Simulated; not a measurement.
# V_Mg-H (−1) in a 54-atom cell of MgS (F-43m), part 2 of 2

How does the lattice of MgS (F-43m) respond to V_Mg-H at charge −1, and which states lie at the filling edge? The model is a cell of 54 host atoms with 1 Mg taken out and 1 H put in.

Plane-wave PAW DFT, PBEsol; relaxation and single points of a defect supercell at fixed charge in a uniform background.

So far. Step 2 (Geometry, PBEsol): Neighbours of the added atoms: H54: S30 1.37, S35 2.95, S34 3.03 Å.

## Step 3: Single point on the relaxed structure

Level of this step: plane-wave PAW DFT, PBEsol; single point of a charged defect supercell on the structure relaxed with PBEsol.

This run also reports how far each state near the gap is spread.

qm1.point/input.yaml reads:

```yaml
crystal:
  checkpoint: "../qm1.relax.run"
  host: checkpoint
total_charge: -1
basis:
  ecutwfc: 420
  xc_grid: 2
hamiltonian:
  xc: pbesol
kpoints:
  mp_grid: { grid: [1, 1, 1], shift: [0.25, 0.25, 0.25] }
scf:
  occupations: { method: fermi_dirac, width: 0.01 }
  max_iter: 80
output:
  forces: true
  eigenvalues: true
  charged_corrections:
    epsilon: 4.14
    static_epsilon: 6.69
    defect_position: [0.333333, 0.666667, 0.666667]
  eigenstates: { localisation: true }
  populations: true
  band_densities: [{ bands: [v1, v1] }, { bands: [c1, c1] }]
  write_density: true
  write_potential: true
  volumetric_format: npy
checkpoint:
  read: "../qm1.relax.run"
  write: "../qm1.point.run"
  compress: false
  write_wavefunctions: false
  write_every: 100000
```

Command:

```bash
$ dft run input.yaml --threads 4 --pin off --max-ram 6594MiB --backend cpu --events-out ev --progress --plain --runs-dir out
```

Numbers of over 12 decimals in the logs are rounded to 6 here.

The log of the run:

```text
[...]
crystal.checkpoint: the structure is that of <dir>, a `relax` run, at its step 6: its result, under pbesol at a charge of -1 e; 54 atoms read, 0 with a starting moment; crystal.structure_sha256 for this input is
[...]
Crystal: 54 atoms, lattice volume = 1218.435 Å³
Basis set: ecut = 420 eV, 23589 PW (Γ), exchange–correlation on 162×162×162 points (8 copies of the dense FFT grid, shifted against one another)
Bands: 266, of which v1, the nominal top of the filled ones, is band 212 counted from 1 (211 counted from 0)
Symmetry: 1 space group operations
[...]
k-points: 1
[...]
iter 1 solved again at ethr=2.34e-11 eV; its pass at ethr=3.10e-3 eV (dr2=9.91e-8 eV) is discarded
[...]
SCF iter   2: F=-73687.684332 eV  HF=-73687.684332 eV  |F-HF|=1.07e-8  |Δ(HF+E_count)|=   9.24e-5  Δρ=1.06e-6  dr2=2.40e-8  ethr=2.34e-11  ⟨swp⟩=10.0  Hψ=1722  notcnv=0
SCF 1 converged in 2 iterations: F = -73687.684332 eV  dr2 = 2.40e-8
[...]
SCF converged after 2 iterations
Free energy (F): -73687.684332 eV
[...]
Internal energy: -73687.684332 eV  (E = F + TS)
E sigma→0 (E₀):  -73687.684332 eV
Fermi energy:    5.197875 eV
[...]
--- Forces (eV/Å), atoms counted from 1 ---
  atom   1  Mg     0.00164997    -0.00177971    -0.00336976
  atom   2  S     -0.00097324    -0.00178441    -0.00204505
  [... 2 atoms left out ...]
  atom   5  Mg    -0.00069100    -0.00107246    -0.00669343
  [... 12 atoms left out ...]
  atom  18  S     -0.00196865     0.00113794    -0.00269345
  [... 2 atoms left out ...]
  atom  21  Mg     0.00151087    -0.00126960     0.00045314
  [... 1 atom left out ...]
  atom  23  Mg    -0.00075851     0.00245460    -0.00378790
  [... 6 atoms left out ...]
  atom  30  S      0.01581363    -0.00039396     0.00841732
  atom  31  Mg    -0.00170837    -0.00046743     0.00078183
  [... 2 atoms left out ...]
  atom  34  S     -0.00205891     0.00232569    -0.00049848
  atom  35  S     -0.00130416     0.00595005    -0.00451268
  [... 16 atoms left out ...]
  atom  52  Mg     0.00254728     0.00207344     0.00277068
  [... 1 atom left out ...]
  atom  54  H     -0.01378679     0.00845471    -0.01195403
  max |Σ_I F_I| component: 1.25e-5 eV/Å
--- Charged-cell corrections in eV (Makov–Payne, q = -1.000 e, ε = 4.140 of the electrons, 6.690 with the ions) ---
[...]
E_corr1          = +0.470284  (monopole, q²α_M/2εL)
  F Makov-Payne    = n/a  (the rows are of the electrons' constant alone; dft place-levels tells what screens the charge)
[...]
--- Band table (eV) ---
[...]
--- Löwdin populations: 54 sites ---
  site symbol       q [e]
     0     Mg      8.5961
     1      S      7.2917
  [... 2 atoms left out ...]
     4     Mg      8.5981
  [... 12 atoms left out ...]
    17      S      7.2734
  [... 2 atoms left out ...]
    20     Mg      8.5981
  [... 1 atom left out ...]
    22     Mg      8.5987
  [... 6 atoms left out ...]
    29      S      6.7604
    30     Mg      8.5991
  [... 2 atoms left out ...]
    33      S      7.2731
    34      S      7.2677
  [... 16 atoms left out ...]
    51     Mg      8.5990
  [... 1 atom left out ...]
    53      H      0.8128
  spilling = 0.008034 (of n_electrons = 424.000000)
--- Band densities, each state counted as filled ---
  window                                       electrons  max residual (eV)  cut levels
  bands: [v1, v1]                               2.000000             1.5e-9           0
  bands: [c1, c1]                               2.000000             4.2e-4           0
```

Elapsed: 14 s, on 4 threads of Arm Neoverse V2, shared host; peak memory 1.9 GiB.

States next to the filling edge at the first k-point, on the run's own zero (eigenstates.tsv). The participation number counts the atoms that a state is spread over, of 54; bands count from 0.

```tsv
spin	band	energy (eV)	occupation	participation	largest share on	share
both	206	2.968	2.00	9.2	S34	0.26
both	207	2.970	2.00	8.7	S35	0.29
both	208	3.000	2.00	7.5	S35	0.31
both	209	3.052	2.00	14.1	S35	0.15
both	210	3.610	2.00	3.9	S35	0.46
both	211	3.764	2.00	3.7	S18	0.36
both	212	6.632	0.00	52.6	Mg19	0.02
both	213	7.251	0.00	47.2	Mg29	0.03
both	214	7.274	0.00	49.5	Mg44	0.03
both	215	7.297	0.00	48.0	Mg42	0.03
both	216	7.655	0.00	46.2	S30	0.05
```

Under PBEsol at one point at (¼, ¼, ¼), the highest filled state is spread over 4 of 54 atoms, and the lowest empty one, 2.87 eV above it, is spread over 53 of 54 atoms.

Valence electrons by atom (Löwdin), nearest atoms first, with the excess over far atoms of the same element, which can also hold differences between inequivalent host sites (the log counts sites from 0):

```tsv
atom	distance from the centre (Å)	electrons	excess
H54	1.21	0.813	-
S35	2.36	7.268	-0.024
S18	2.39	7.273	-0.018
S34	2.40	7.273	-0.018
S30	2.58	6.760	-0.531
Mg23	3.89	8.599	0.003
Mg5	3.90	8.598	0.003
Mg21	3.91	8.598	0.003
```

Smooth density of the highest filled band in the bc plane at fractional x = 0.333, through the centre, with atoms of Mg and H within 0.45 Å of it.

Values in Å⁻³, 13 rows by 16 columns, each cell a mean:
```
0.00 0.00 0.00 0.00 0.00 0.00 0.00 0.00 0.00 0.00 0.00 0.00 0.00 0.00 0.00 0.00
0.00 0.00 0.00 0.00 0.00 0.00 0.00 0.00 0.00 0.00 0.00 0.00 0.00 0.00 0.00 0.00
0.00 0.00 0.00 0.00 0.00 0.00 0.00 0.00 0.00 0.00 0.00 0.00 0.01 0.00 0.00 0.00
0.00 0.00 0.00 0.00 0.00 0.00 0.00 0.00 0.00 0.00 0.00 0.00 0.00 0.00 0.00 0.00
0.00 0.00 0.00 0.00 0.00 0.00 0.00 0.00 0.00 0.00 0.00 0.00 0.00 0.00 0.00 0.00
0.00 0.00 0.00 0.00 0.00 0.00 0.00 0.00 0.00 0.00 0.01 0.03 0.02 0.00 0.00 0.00
0.00 0.00 0.00 0.00 0.00 0.00 0.00 0.00 0.00 0.00 0.01 0.08 0.11 0.03 0.00 0.00
0.00 0.00 0.00 0.00 0.00 0.00 0.00 0.00 0.00 0.00 0.00 0.01 0.02 0.01 0.00 0.00
0.00 0.00 0.00 0.00 0.00 0.00 0.00 0.00 0.00 0.00 0.00 0.00 0.01 0.01 0.00 0.00
0.00 0.00 0.00 0.00 0.00 0.00 0.00 0.00 0.00 0.00 0.00 0.00 0.00 0.00 0.00 0.00
0.00 0.00 0.00 0.00 0.00 0.00 0.00 0.00 0.00 0.00 0.00 0.00 0.00 0.00 0.00 0.00
0.00 0.00 0.00 0.00 0.00 0.00 0.00 0.00 0.00 0.00 0.00 0.00 0.00 0.00 0.00 0.00
0.00 0.00 0.00 0.00 0.00 0.00 0.00 0.00 0.00 0.00 0.00 0.00 0.00 0.00 0.00 0.00
```
Columns run along b (12.0 Å), rows up along c (12.0 Å). Atoms in or near the plane, at fractional coordinates: Mg at (0.00, 0.00), Mg at (0.99, 0.34), Mg at (0.99, 0.67), Mg at (0.33, 0.01), Mg at (0.33, 0.33), Mg at (0.34, 0.66), Mg at (0.67, 0.99), Mg at (0.67, 0.33), H at (0.54, 0.71).

Smooth density of the lowest empty band in the bc plane at fractional x = 0.333, through the centre, with atoms of Mg and H within 0.45 Å of it.

Ten steps, logarithmic in the rise over the least value, from '0' (0.05 × 1e-3 Å⁻³) to '9' (3.92 × 1e-3 Å⁻³), each cell a mean:
```
8888877889888788777888776677778998
8789988899988888888888765677888999
8767788998877667788887764456788888
6334457888763233467777641233578887
5478864788864787447777655676457887
7579984588885688627887656777426788
7766763477887656527998765565315667
8777655787887776447898765444456678
8788888899898788777788776545567887
7788999999987788887777765555567888
7667788999987667787777654445567777
5223467899874233467777642023567776
5578755789874688536777655654356776
6578873588875689834777655776436777
6666752477776567634777655566405667
8777655677887666556787875544346768
8788888899888788778899877676667887
8889999999987788888999977777788898
7767889999887667888898876567788888
5323468999874233578888753233578887
5578755899874688636888755787457887
7579974689986689844788865798626888
7767873477776667633677766567516777
9777544677897676545777776654347878
```
Columns run along b (12.0 Å), rows up along c (12.0 Å). Atoms in or near the plane, at fractional coordinates: Mg at (0.00, 0.00), Mg at (0.99, 0.34), Mg at (0.99, 0.67), Mg at (0.33, 0.01), Mg at (0.33, 0.33), Mg at (0.34, 0.66), Mg at (0.67, 0.99), Mg at (0.67, 0.33), H at (0.54, 0.71).

Valence density in the bc plane at fractional x = 0.333, through the centre, with atoms of Mg and H within 0.45 Å of it. It is the smooth field of the valence electrons, not physical close to the nuclei.

Ten steps, logarithmic in the rise over the least value, from '0' (0 e/Å³) to '9' (24 e/Å³), each cell a mean:
```
9840000000377410000003897200000016
3320000000012100000000244200000000
0111000000001110000000011110000000
1122110000011221000000012211000000
1122221000001222110000012222110000
0122322100001222221100001233211000
4112222112441111112110000122211256
9511111114897200001100000001111279
8620000001698510000000000000000037
2210000000134310000000000000000001
0111000000001110000000000000000000
1122110000001221100000011211000000
1122221000001222210000012222110000
0122322100001223221000011232211000
4112222113552112221114641122211256
9511111113898311111115996111111279
8620000000588510000001687300000026
2210000000023200000000123100000000
0111000000001110000000011110000000
1122110000001221100000011221000000
1122221000001222210000012232110000
0122322100001223221000011233211000
4112222113663112221113431122211135
9621111113898311111116985111111159
```
Columns run along b (12.0 Å), rows up along c (12.0 Å). Atoms in or near the plane, at fractional coordinates: Mg at (0.00, 0.00), Mg at (0.99, 0.34), Mg at (0.99, 0.67), Mg at (0.33, 0.01), Mg at (0.33, 0.33), Mg at (0.34, 0.66), Mg at (0.67, 0.99), Mg at (0.67, 0.33), H at (0.54, 0.71).

From the caveats of place-levels on the PBEsol run of this state at one point at (¼, ¼, ¼), each cut to its opening words:

- charge −1: how wide its charge is, is not read beside other atoms or cores, and a band state would take no correction
- charge −1: its alignment with the host at atomic sites is doubtful: the mean over the far sites moves by +0.0556 eV from their farther parts to their nearer, more than [...]

## Step 4: Results

| Quantity | Value |
| --- | --- |
| charge | −1 |
| total moment | none, the run has no spin polarisation |
| energy gained in the first finished relaxation of this state as set up | 1.98 eV, from the start as set up |
| largest displacement from the places given at the start | 0.27 Å |
| atoms nearest to the centre | H 1.21, S 2.36, S 2.39, S 2.40, S 2.58, Mg 3.89, Mg 3.90, Mg 3.91, Mg 3.93, Mg 3.93, Mg 3.94, Mg 3.94, Mg 3.95, Mg 3.95 Å |
| correction by place-levels, image charge and alignment (PBEsol) | 0.44 eV |
| highest filled state at the first k-point | spread over 4 of 54 atoms |
| lowest empty state at the first k-point | 2.87 eV above it, spread over 53 of 54 atoms |

What this shows: At charge −1 the cell relaxes by 1.98 eV from its start (a figure that depends in part on that start) in its first finished relaxation; after the last one (PBEsol) atoms stand up to 0.27 Å from the places given at the start; at the first k-point the highest filled state is spread over 4 of 54 atoms and the lowest empty one lies 2.87 eV above it. place-levels (PBEsol) holds charge −1 at 0 μB (lowest) and 2 μB (2.95 eV over the lowest), and puts (0/−1) at 0.91 eV above the valence top, with a gap of 3.31 eV. The energy fell by 1.976 eV from the randomly displaced start; against the sites as typed, H54 ends farthest off, by 0.27 Å, once the mean shift is taken out. Keep in mind: one k-point off the zone centre stands for the whole zone; PBEsol makes the gap too small and tends to spread out bound carriers.

[Logs are printed without paths, hosts, clocks, repeated set-up lines and the standing remarks that a program may print on its own settings, such as how far it seeks lower states.]

[Hosts, paths, dates, database ids (printed as entryN), source tags and the programs' standing remarks are cut or masked in the printed files.]

[A defect's name tells the site on which it was built; relaxed atoms can leave that site.]

[For some hosts the program warned that the k-mesh of the response run may be too coarse for force constants and the static dielectric constant; such warnings are not shown here.]
